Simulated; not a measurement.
## One crystal, many levels of theory: BaSrCeTiO6 (F-43m)

Wanted: a ladder of band gaps for BaSrCeTiO6 (F-43m), cheapest first.

Main program and level: unnamed code; density functionals, hybrids and G0W0, plane waves, PAW.

In doubt: a part-filled 4f shell, where there is one, can sit in one of many states (step 5), so energies may not be the lowest and differences between runs may mislead; derivatives with an open 4f shell can jump between states (step 5), which bears on forces and vibrations.

## 1. Starting point

The structure is cubic, space group F-43m (No. 216). Conventional cell: a = 8.429 Å, b = 8.429 Å, c = 8.429 Å, α = 90.00°, β = 90.00°, γ = 90.00°. Ba has 12 O at 2.98 Å nearest. Sr has 12 O at 2.98 Å nearest. Nearest to Ce lie 6 O at 2.23 Å. Nearest to Ti lie 6 O at 1.99 Å. Nearest to O lie 1 Ti at 1.99 Å and 1 Ce at 2.23 Å and 2 Sr at 2.98 Å and 2 Ba at 2.98 Å. Farther neighbours and most contacts between anions are not listed.

The cell and positions are those that the Materials Project relaxed with its own functionals (PBE, PBE+U or r2SCAN), kept fixed. At the settings of the band run the largest force is still 0.06 eV/Å. Spin-orbit coupling is left out unless a step names it.

## 2. LDA on the 6×6×6 mesh

This step: DFT, LDA, plane waves, PAW; PAW set soft_1.

input.yaml reads:

```yaml
crystal:
  lattice:
    - [0.0, 4.21455914, 4.21455914]
    - [4.21455914, 0.0, 4.21455914]
    - [4.21455914, 4.21455914, 0.0]
  atoms:
    - { symbol: Ba, position: [0.25, 0.25, 0.25] }
    - { symbol: Sr, position: [0.75, 0.75, 0.75] }
    - { symbol: Ce, position: [0.0, 0.0, 0.0] }
    - { symbol: Ti, position: [0.5, 0.5, 0.5] }
    - { symbol: O, position: [0.73552437, 0.26447563, 0.26447563] }
    - { symbol: O, position: [0.26447563, 0.73552437, 0.73552437] }
    - { symbol: O, position: [0.73552437, 0.73552437, 0.26447563] }
    - { symbol: O, position: [0.26447563, 0.26447563, 0.73552437] }
    - { symbol: O, position: [0.26447563, 0.73552437, 0.26447563] }
    - { symbol: O, position: [0.73552437, 0.26447563, 0.73552437] }
kpoints:
  mp_grid: { grid: [6, 6, 6] }
  band_path:
    path:
      - [0.0, 0.0, 0.0]
      - [-0.5, -0.5, 0.0]
      - [-0.375, -0.375, 0.25]
      - [-0.375, 0.0, 0.375]
      - [0.0, 0.0, 0.5]
      - [-0.5, -0.25, 0.25]
    npoints: 1
hamiltonian:
  xc: lda
  pseudopotentials: { kind: paw, paw: { folder: soft_1 }, xc_functional: pbe }
scf:
  occupations: { method: fixed }
  n_extra_bands: 7
output:
  eigenvalues: true
  forces: true
  stress: true
  write_density: true
  write_potential: true
  elf: true
  volumetric_format: npy
```

Started as:

```console
> dft run input.yaml --threads 2 --pin off --max-ram 92160MiB --backend cuda --events-out ev --progress --plain --runs-dir out --devices 1 --max-vram 13GiB
```

Numbers of over 12 decimals in the logs are rounded to 6 here.

The log of the run:

```text
scf.n_extra_bands = 7 over 40 filled bands (N_el = 80.0): the run solves 47 bands
GPUs: using 1 of 1 available (devices: 1).
Engine: dft, x86_64-unknown-linux-gnu
Pseudopotentials: kind: paw
Pseudopotential: Ba, paw, valence charge 10, recommended cutoff 420 eV (normal), soft_1/Ba.paw
Pseudopotential: Sr, paw, valence charge 10, recommended cutoff 420 eV (normal), soft_1/Sr.paw
Pseudopotential: Ce, paw, valence charge 12, recommended cutoff 420 eV (normal), soft_1/Ce.paw
Pseudopotential: Ti, paw, valence charge 12, recommended cutoff 420 eV (normal), soft_1/Ti.paw
Pseudopotential: O, paw, valence charge 6, recommended cutoff 420 eV (normal), soft_1/O.paw
Functional definition: SPW92
  exchange = slater_x
  correlation = pw_c
device memory: the entry about to start is reckoned to put 2.5 GiB on a device that reports 52.2 GiB free (of which the cap on the GPU budget leaves the run 13.0 GiB)
GPU FFT provider: cuFFT
GPU libraries: cuBLAS 13.8.2, cuFFT 12.4.0, cuSOLVER 12.3.4
Crystal: 10 atoms, lattice volume = 149.722 Å³
Basis set: ecut = 420 eV, 2891 PW (Γ)
Bands: 47, of which v1, the nominal top of the filled ones, is band 40 counted from 1 (39 counted from 0)
Symmetry: 24 space group operations
Space group: F-43m (ITA 216), of the structure as read, at distance tolerance 5.3e-5 Å
k-points: 16 of 216 (time reversal used)
Non-local potential: Ba, projectors of the file, l = 0: 3, l = 1: 2, l = 2: 2, l = 3: 2
Non-local potential: Sr, projectors of the file, l = 0: 3, l = 1: 2, l = 2: 2
Non-local potential: Ce, projectors of the file, l = 0: 3, l = 1: 2, l = 2: 2, l = 3: 3
Non-local potential: Ti, projectors of the file, l = 0: 3, l = 1: 2, l = 2: 3, l = 3: 1
Non-local potential: O, projectors of the file, l = 0: 2, l = 1: 2, l = 2: 1
PAW form: soft (Blöchl's): semilocal exchange-correlation on the pseudo side does not see the compensation charge
PAW frozen core: Ba, regenerated for the run's functional, and the local potential with it (the file was generated under x = pbe(κ = 0.804, μ = 0.219515), c = pbe(β = 0.066725))
PAW frozen core: Sr, regenerated for the run's functional, and the local potential with it (the file was generated under x = pbe(κ = 0.804, μ = 0.219515), c = pbe(β = 0.066725))
PAW frozen core: Ce, regenerated for the run's functional, and the local potential with it (the file was generated under x = pbe(κ = 0.804, μ = 0.219515), c = pbe(β = 0.066725))
PAW frozen core: Ti, regenerated for the run's functional, and the local potential with it (the file was generated under x = pbe(κ = 0.804, μ = 0.219515), c = pbe(β = 0.066725))
PAW frozen core: O, regenerated for the run's functional, and the local potential with it (the file was generated under x = pbe(κ = 0.804, μ = 0.219515), c = pbe(β = 0.066725))
PAW one-centre angular grid: Ba, 194 points (default); XC on 64 Gauss nodes
PAW one-centre angular grid: Sr, 110 points (default); XC on 64 Gauss nodes
PAW one-centre angular grid: Ce, 590 points (default); XC on 64 Gauss nodes
PAW one-centre angular grid: Ti, 590 points (default); XC on 64 Gauss nodes
PAW one-centre angular grid: O, 110 points (default); XC on 64 Gauss nodes
Initial density: superposition of atomic densities (chi_scale 0.1, normalization cell, long waves kept (reshape's long-wave potential 0.01 eV rms))
Initial wavefunctions: pseudopotential atomic-orbital guess
GPU buffer pool allocated for 64000 grid points (all kernels)
GPU transforms: local potential and band sums: pruned to the plane-wave sphere, on 40×40×40
Functional: x = slater, c = lda
SCF iter   1: F=—  HF=-21423.582516 eV  |F-HF|=—  |Δ(HF+E_count)|=         —  Δρ=1.29e-1  dr2=4.51e1  ethr=3.10e-3  ⟨swp⟩=4.5  Hψ=2445  notcnv=0  defer=49
preconditioner: auto → Resta (q_TF=auto, 2.458 Å⁻¹)  ε∞=8.5  [insulator: Δε(μ)=0.212 eV  Ē_g=8.995 eV  n_scr=26 (ndim 8)  ℏωp=24.7 eV  f_vac=0.000  ε∞_Penn≈8.5]
SCF iter   2: F=—  HF=-21425.808809 eV  |F-HF|=—  |Δ(HF+E_count)|=    2.23e0  Δρ=1.03e-1  dr2=1.72e1  ethr=3.10e-3  ⟨swp⟩=4.2  Hψ=1974  notcnv=0  defer=64
SCF iter   3: F=—  HF=-21421.573467 eV  |F-HF|=—  |Δ(HF+E_count)|=    4.24e0  Δρ=5.53e-2  dr2=4.79e0  ethr=3.10e-3  ⟨swp⟩=2.9  Hψ=1560  notcnv=0  defer=64
SCF iter   4: F=—  HF=-21420.483951 eV  |F-HF|=—  |Δ(HF+E_count)|=    1.09e0  Δρ=2.37e-2  dr2=1.94e0  ethr=3.10e-3  ⟨swp⟩=3.9  Hψ=2359  notcnv=0  defer=51
SCF iter   5: F=—  HF=-21421.192337 eV  |F-HF|=—  |Δ(HF+E_count)|=   7.08e-1  Δρ=8.69e-2  dr2=1.71e1  ethr=2.42e-3  ⟨swp⟩=2.8  Hψ=1098  notcnv=0  defer=59  recentre
SCF iter   6: F=—  HF=-21420.295544 eV  |F-HF|=—  |Δ(HF+E_count)|=   8.97e-1  Δρ=1.47e-2  dr2=3.53e-1  ethr=2.42e-3  ⟨swp⟩=4.0  Hψ=1929  notcnv=0  defer=48
SCF iter   7: F=—  HF=-21420.272142 eV  |F-HF|=—  |Δ(HF+E_count)|=   2.34e-2  Δρ=1.24e-2  dr2=3.12e-1  ethr=4.41e-4  ⟨swp⟩=2.7  Hψ=1040  notcnv=0  defer=49
SCF iter   8: F=—  HF=-21420.219571 eV  |F-HF|=—  |Δ(HF+E_count)|=   5.26e-2  Δρ=1.17e-3  dr2=2.84e-3  ethr=3.90e-4  ⟨swp⟩=3.8  Hψ=1275  notcnv=0  defer=56
SCF iter   9: F=—  HF=-21420.220736 eV  |F-HF|=—  |Δ(HF+E_count)|=   1.17e-3  Δρ=2.03e-3  dr2=9.04e-3  ethr=3.55e-6  ⟨swp⟩=3.0  Hψ=1135  notcnv=0  defer=67
SCF iter  10: F=—  HF=-21420.219737 eV  |F-HF|=—  |Δ(HF+E_count)|=   9.99e-4  Δρ=8.18e-4  dr2=1.46e-3  ethr=3.55e-6  ⟨swp⟩=3.4  Hψ=1024  notcnv=0  defer=72
SCF iter  11: F=—  HF=-21420.219534 eV  |F-HF|=—  |Δ(HF+E_count)|=   2.03e-4  Δρ=8.32e-5  dr2=1.46e-5  ethr=1.83e-6  ⟨swp⟩=2.8  Hψ=937  notcnv=0  defer=71
SCF iter  12: F=—  HF=-21420.219453 eV  |F-HF|=—  |Δ(HF+E_count)|=   8.17e-5  Δρ=9.94e-6  dr2=1.35e-7  ethr=1.83e-8  ⟨swp⟩=2.2  Hψ=1249  notcnv=0  defer=62
SCF iter  13: F=—  HF=-21420.219453 eV  |F-HF|=—  |Δ(HF+E_count)|=   7.48e-9  Δρ=7.94e-6  dr2=1.01e-7  ethr=1.25e-10  ⟨swp⟩=18.7  Hψ=7003  notcnv=0
SCF iter  14: F=-21420.219453 eV  HF=-21420.219453 eV  |F-HF|=8.84e-9  |Δ(HF+E_count)|=   1.44e-8  Δρ=2.04e-6  dr2=9.59e-9  ethr=1.25e-10  ⟨swp⟩=11.1  Hψ=7278  notcnv=0
SCF 1 converged in 14 iterations: F = -21420.219453 eV  dr2 = 9.59e-9
[...]
device memory: the entry about to start is reckoned to put 1.7 GiB on a device that reports 49.6 GiB free (of which the cap on the GPU budget leaves the run 13.0 GiB)
NSCF: frozen V_eff on 6 k-points
SCF converged after 14 iterations
Free energy (F): -21420.219453 eV
Harris-Foulkes:  -21420.219453 eV  (|F-HF|=8.84e-9)
Internal energy: -21420.219453 eV  (E = F + TS)
E sigma→0 (E₀):  -21420.219453 eV
Fermi energy:    8.559576 eV
--- Per-component energies (eV) ---
  E_band       = -296.203266
  E_kinetic    = 1910.927723
  E_local      = -4444.333276  (includes V_loc(G=0)·N_el)
  E_nonlocal   = 820.719994
  E_hartree    = 1586.856369
  E_xc         = -1057.267929
  E_vxc        = -1149.095335  (∫ρ·V_xc dr)
  E_paw        = -14915.710937  (= ΣΔE_a)
  E_vpaw       = -608.141787  (= ΣTr[D̂ρ^β])
  E_aug_tail   = 0.004573  (compensation charges beyond the density's cutoff)
  E_ewald      = -5323.334629
  E_core_change = 1.918660  (= ΣΔE_core)
  E_smearing   = -0.000000  (= −TS)
  E_closure    = -0.000000  (closes the sum)
  Σ components = -21420.219453   (vs F -21420.219453, Δ=0.00e0)
--- Forces (eV/Å), atoms counted from 1 ---
  atom   1  Ba     0.00000000    -0.00000000     0.00000000
  atom   2  Sr    -0.00000000     0.00000000    -0.00000000
  atom   3  Ce    -0.00000000    -0.00000000    -0.00000000
  atom   4  Ti    -0.00000000     0.00000000    -0.00000000
  atom   5  O      0.17526000    -0.00000000     0.00000000
  atom   6  O     -0.17526000     0.00000000    -0.00000000
  atom   7  O     -0.00000000     0.00000000    -0.17526000
  atom   8  O      0.00000000    -0.00000000     0.17526000
  atom   9  O      0.00000000     0.17526000    -0.00000000
  atom  10  O     -0.00000000    -0.17526000     0.00000000
  max |Σ_I F_I| component: 7.63e-17 eV/Å
--- Stress (GPa, compression-positive) ---
       -9.376922       0.000000      -0.000000
       -0.000000      -9.376922       0.000000
       -0.000000       0.000000      -9.376922
  P = ⅓ Tr σ = -9.3769 GPa (-93.769 kbar)
--- Band table (eV; the first three rows and the last of 16) ---
  k-point 0: bands = [... 36 lower, 8.0211, 8.5596, 8.5596, 8.5596, 10.6904, 11.0125, 11.0125, 11.0125, ... 3 higher]
  k-point 1: bands = [... 36 lower, 7.8508, 8.4563, 8.4563, 8.4719, 10.6931, 10.9034, 10.9034, 11.0288, ... 3 higher]
  k-point 2: bands = [... 36 lower, 7.7019, 8.1805, 8.1805, 8.2472, 10.6952, 10.8191, 10.8191, 11.0597, ... 3 higher]
  k-point 15: bands = [... 36 lower, 7.7420, 8.0478, 8.3547, 8.4947, 10.7008, 10.9380, 10.9755, 10.9784, ... 3 higher]
```

It took 10 s on 1 × NVIDIA H100 80GB HBM3 (shared by 6 runs) with 2 threads of AMD EPYC 7R13 (Zen 3), shared host; peak memory 1 GiB.

The column dr2 measures how far the density is from self-consistency, as an energy; F and HF (Harris–Foulkes) agree once it is small.

Numbers from this step:

```yaml
pressure: -9.377 GPa
gap: 2.131 eV
valence_top_at: Γ
conduction_bottom_at: Γ
least_direct_gap: 2.131 eV
```

The gap is direct, at Γ. The pressure of -9 GPa says that this functional would shrink the cell; it is kept.

## 3. PBEsol on the 6×6×6 mesh

This step: DFT, PBEsol, plane waves, PAW; PAW set soft_1.

input.yaml, as its differences from that of step 2:

```diff
@@ -28,3 +28,3 @@
 hamiltonian:
-  xc: lda
+  xc: pbesol
   pseudopotentials: { kind: paw, paw: { folder: soft_1 }, xc_functional: pbe }
```

The log of the run:

```text
[...]
GPUs: using 1 of 1 available (devices: 1).
[...]
GPU FFT provider: cuFFT
GPU libraries: cuBLAS 13.8.2, cuFFT 12.4.0, cuSOLVER 12.3.4
Crystal: 10 atoms, lattice volume = 149.722 Å³
Basis set: ecut = 420 eV, 2891 PW (Γ), exchange–correlation on 80×80×80 points (8 copies of the dense FFT grid, shifted against one another)
Bands: 47, of which v1, the nominal top of the filled ones, is band 40 counted from 1 (39 counted from 0)
Symmetry: 24 space group operations
[...]
k-points: 16 of 216 (time reversal used)
[...]
GPU buffer pool allocated for 64000 grid points (all kernels)
[...]
SCF iter   1: F=—  HF=-21698.174868 eV  |F-HF|=—  |Δ(HF+E_count)|=         —  Δρ=1.18e-1  dr2=3.79e1  ethr=3.10e-3  ⟨swp⟩=4.6  Hψ=2439  notcnv=0  defer=48
[...]
atom   5  O      0.08991334    -0.00000000     0.00000000
  atom   6  O     -0.08991334     0.00000000     0.00000000
  atom   7  O     -0.00000000     0.00000000    -0.08991334
  atom   8  O      0.00000000    -0.00000000     0.08991334
  atom   9  O      0.00000000     0.08991334    -0.00000000
  atom  10  O     -0.00000000    -0.08991334     0.00000000
  max |Σ_I F_I| component: 4.74e-17 eV/Å
--- Stress (GPa, compression-positive) ---
       -5.592335       0.000000      -0.000000
       -0.000000      -5.592335       0.000000
       -0.000000       0.000000      -5.592335
  P = ⅓ Tr σ = -5.5923 GPa (-55.923 kbar)
--- Band table (eV; the first three rows and the last of 16) ---
  k-point 0: bands = [... 36 lower, 8.2617, 8.8003, 8.8003, 8.8003, 10.9606, 11.2876, 11.2876, 11.2876, ... 3 higher]
  k-point 1: bands = [... 36 lower, 8.0907, 8.6973, 8.6973, 8.7129, 10.9630, 11.1800, 11.1800, 11.3038, ... 3 higher]
  k-point 2: bands = [... 36 lower, 7.9444, 8.4218, 8.4218, 8.4887, 10.9647, 11.0962, 11.0962, 11.3345, ... 3 higher]
  k-point 15: bands = [... 36 lower, 7.9800, 8.2892, 8.5956, 8.7351, 10.9699, 11.2141, 11.2505, 11.2540, ... 3 higher]
[key lines of the parts left out:]
SCF converged after 13 iterations
Free energy (F): -21695.196719 eV
Fermi energy:    8.800327 eV
```

It took 9.7 s on 1 × NVIDIA H100 80GB HBM3 (shared by 6 runs) with 2 threads; peak memory 1 GiB; 15 s of CPU time.

Numbers from this step:

```
pressure             : -5.592 GPa
gap                  : 2.160 eV
valence top at       : Γ
conduction bottom at : Γ
least direct gap     : 2.160 eV
```

The gap stands +0.03 eV against LDA.

## 4. PBE on the 6×6×6 mesh

This step: DFT, PBE, plane waves, PAW; PAW set soft_1.

input.yaml, the sections that differ from step 3:

```yaml
kpoints:
  mp_grid: { grid: [6, 6, 6] }
  band_path:
    path:
      - [[0.0, 0.0, 0.0], [-0.5, -0.5, 0.0], [-0.375, -0.375, 0.25]]
      - [[-0.375, 0.0, 0.375], [0.0, 0.0, 0.0], [0.0, 0.0, 0.5], [-0.5, -0.25, 0.25], [-0.5, -0.5, 0.0]]
    npoints: 10
hamiltonian:
  xc: pbe
  pseudopotentials: { kind: paw, paw: { folder: soft_1 } }
scf:
  occupations: { method: fermi_dirac, width: 0.02 }
  n_extra_bands: 7
# crystal, output: as in step 3
```

The log of the run:

```text
[...]
GPUs: using 1 of 1 available (devices: 1).
[...]
GPU FFT provider: cuFFT
GPU libraries: cuBLAS 13.8.2, cuFFT 12.4.0, cuSOLVER 12.3.4
Crystal: 10 atoms, lattice volume = 149.722 Å³
Basis set: ecut = 420 eV, 2891 PW (Γ), exchange–correlation on 80×80×80 points (8 copies of the dense FFT grid, shifted against one another)
[...]
k-point 0: bands = [... 36 lower, 8.4144, 8.9512, 8.9512, 8.9512, 11.1111, 11.4405, 11.4405, 11.4405, ... 3 higher]
  k-point 1: bands = [... 36 lower, 8.2463, 8.8502, 8.8502, 8.8653, 11.1131, 11.3413, 11.3413, 11.4563, ... 3 higher]
  k-point 2: bands = [... 36 lower, 8.1089, 8.5799, 8.5799, 8.6449, 11.1144, 11.2581, 11.2581, 11.4861, ... 3 higher]
  k-point 15: bands = [... 36 lower, 8.1408, 8.4471, 8.7496, 8.8860, 11.1190, 11.3711, 11.4045, 11.4080, ... 3 higher]
[key lines of the parts left out:]
SCF converged after 10 iterations
Free energy (F): -21990.089751 eV
Fermi energy:    10.001822 eV
P = ⅓ Tr σ = -0.7480 GPa (-7.480 kbar)
```

Elapsed: 5.7 s, on 1 × NVIDIA H100 80GB HBM3 (shared by 6 runs) with 2 threads; peak memory 1 GiB.

Numbers from this step:

* pressure: -0.7480 GPa
* gap: 2.160 eV
* valence top at: Γ
* conduction bottom at: Γ
* least direct gap: 2.160 eV

The gap stands +0.03 eV against LDA.

## 5. PBE+SOC on the 6×6×6 mesh

Spin-orbit coupling can split or shift the edges; a non-collinear run measures by how much.

This step: DFT, PBE with spin-orbit coupling, plane waves, PAW; PAW set soft_1.

input.yaml, as its differences from that of step 4:

```diff
@@ -20,11 +20,18 @@
     path:
-      - [[0.0, 0.0, 0.0], [-0.5, -0.5, 0.0], [-0.375, -0.375, 0.25]]
-      - [[-0.375, 0.0, 0.375], [0.0, 0.0, 0.0], [0.0, 0.0, 0.5], [-0.5, -0.25, 0.25], [-0.5, -0.5, 0.0]]
-    npoints: 10
+      - [0.0, 0.0, 0.0]
+      - [-0.5, -0.5, 0.0]
+      - [-0.375, -0.375, 0.25]
+      - [-0.375, 0.0, 0.375]
+      - [0.0, 0.0, 0.5]
+      - [-0.5, -0.25, 0.25]
+    npoints: 1
 hamiltonian:
   xc: pbe
-  pseudopotentials: { kind: paw, paw: { folder: soft_1 } }
+  pseudopotentials: { kind: paw_fr, paw: { folder: soft_1 } }
 scf:
-  occupations: { method: fermi_dirac, width: 0.02 }
-  n_extra_bands: 7
+  occupations: { method: fixed }
+  n_extra_bands: 14
+magnetization:
+  noncollinear: true
+  spin_orbit: true
 output:
@@ -33,5 +40 @@
   stress: true
-  write_density: true
-  write_potential: true
-  elf: true
-  volumetric_format: npy
```

The log of the run:

```text
[...]
GPUs: using 1 of 1 available (devices: 1).
[...]
non-collinear run that drives no moment, with spin-orbit: no starting moment large enough to seed its density (crystal.atoms[].spin), no starting occupations that ask for one, no magnetisation constraint and no magnetic field, so the semilocal B_xc is pinned to zero
[...]
k-point 1: bands = [... 76 lower, 8.8610, 8.8610, 8.8623, 8.8625, 11.0510, 11.0510, 11.3264, 11.3293, ... 10 higher]
  k-point 2: bands = [... 76 lower, 8.6059, 8.6060, 8.6395, 8.6395, 11.0388, 11.0388, 11.2243, 11.2258, ... 10 higher]
  k-point 15: bands = [... 76 lower, 8.7274, 8.7518, 8.8917, 8.9138, 11.0537, 11.0582, 11.3526, 11.3540, ... 10 higher]
[key lines of the parts left out:]
SCF converged after 13 iterations
Magnetization: |M| = 0.0000 μB,  M = (+0.0000, +0.0000, +0.0000) μB
Free energy (F): -22001.455776 eV
Fermi energy:    8.950886 eV
P = ⅓ Tr σ = -0.7892 GPa (-7.892 kbar)
```

It took 12 s on 1 × NVIDIA H100 80GB HBM3 (shared by 6 runs) with 2 threads; peak memory 1.2 GiB; 11 s of CPU time.

Numbers from this step:

```
pressure             : -0.7892 GPa
gap                  : 2.082 eV
valence top at       : Γ
conduction bottom at : L
least direct gap     : 2.108 eV
```

The gap stands −0.08 eV against PBE, and the conduction bottom moves to (0.000, 0.000, 0.500).

## 6. r2SCAN on the 6×6×6 mesh

The meta-GGA depends on the orbitals through the kinetic-energy density, which usually opens the gap somewhat.

This step: DFT, r2SCAN, plane waves, PAW; PAW set soft_1.

input.yaml, as its differences from that of step 5:

```diff
@@ -28,10 +28,7 @@
 hamiltonian:
-  xc: pbe
-  pseudopotentials: { kind: paw_fr, paw: { folder: soft_1 } }
+  xc: r2scan
+  pseudopotentials: { kind: paw, paw: { folder: soft_1 } }
 scf:
   occupations: { method: fixed }
-  n_extra_bands: 14
-magnetization:
-  noncollinear: true
-  spin_orbit: true
+  n_extra_bands: 7
 output:
```

The log of the run:

```text
[...]
GPUs: using 1 of 1 available (devices: 1).
[...]
GPU FFT provider: cuFFT
GPU libraries: cuBLAS 13.8.2, cuFFT 12.4.0, cuSOLVER 12.3.4
Crystal: 10 atoms, lattice volume = 149.722 Å³
Basis set: ecut = 500 eV, 3839 PW (Γ), exchange–correlation on 180×180×180 points (64 copies of the dense FFT grid, shifted against one another)
[...]
k-point 0: bands = [... 36 lower, 8.1019, 8.6476, 8.6476, 8.6476, 11.0770, 11.4421, 11.4421, 11.4421, ... 3 higher]
  k-point 1: bands = [... 36 lower, 7.9297, 8.5468, 8.5468, 8.5607, 11.0784, 11.3545, 11.3545, 11.4570, ... 3 higher]
  k-point 2: bands = [... 36 lower, 7.7866, 8.2764, 8.2764, 8.3364, 11.0792, 11.2723, 11.2723, 11.4854, ... 3 higher]
  k-point 15: bands = [... 36 lower, 7.8193, 8.1369, 8.4418, 8.5805, 11.0827, 11.3787, 11.4086, 11.4118, ... 3 higher]
[key lines of the parts left out:]
SCF converged after 11 iterations
Free energy (F): -22043.510505 eV
Fermi energy:    8.647641 eV
P = ⅓ Tr σ = -3.5611 GPa (-35.611 kbar)
```

Run time: 11 s. Hardware: 1 × NVIDIA H100 80GB HBM3 (shared by 6 runs) with 2 threads; peak memory 1.2 GiB; 9.7 s of CPU time.

This step gave:

```yaml
pressure: -3.561 GPa
gap: 2.429 eV
valence_top_at: Γ
conduction_bottom_at: Γ
least_direct_gap: 2.429 eV
```

The gap stands +0.30 eV against LDA.

(Part 1 of 2 ends here.)

[Paths, hosts, dates, memory and timing lines, banners, echoed tables and standing remarks are left out of the program output.]

[Logs are printed without paths, hosts, clocks, repeated set-up lines and the standing remarks that a program may print on its own settings, such as how far it seeks lower states.]

[Runs of the session that timed out or met a known fault of the program may be left out.]

[Cells called generated may have been cut or substituted from an entry of the Crystallography Open Database or the Materials Project.]

[Hosts, paths, dates, database ids (printed as entryN), source tags and the programs' standing remarks are cut or masked in the printed files.]
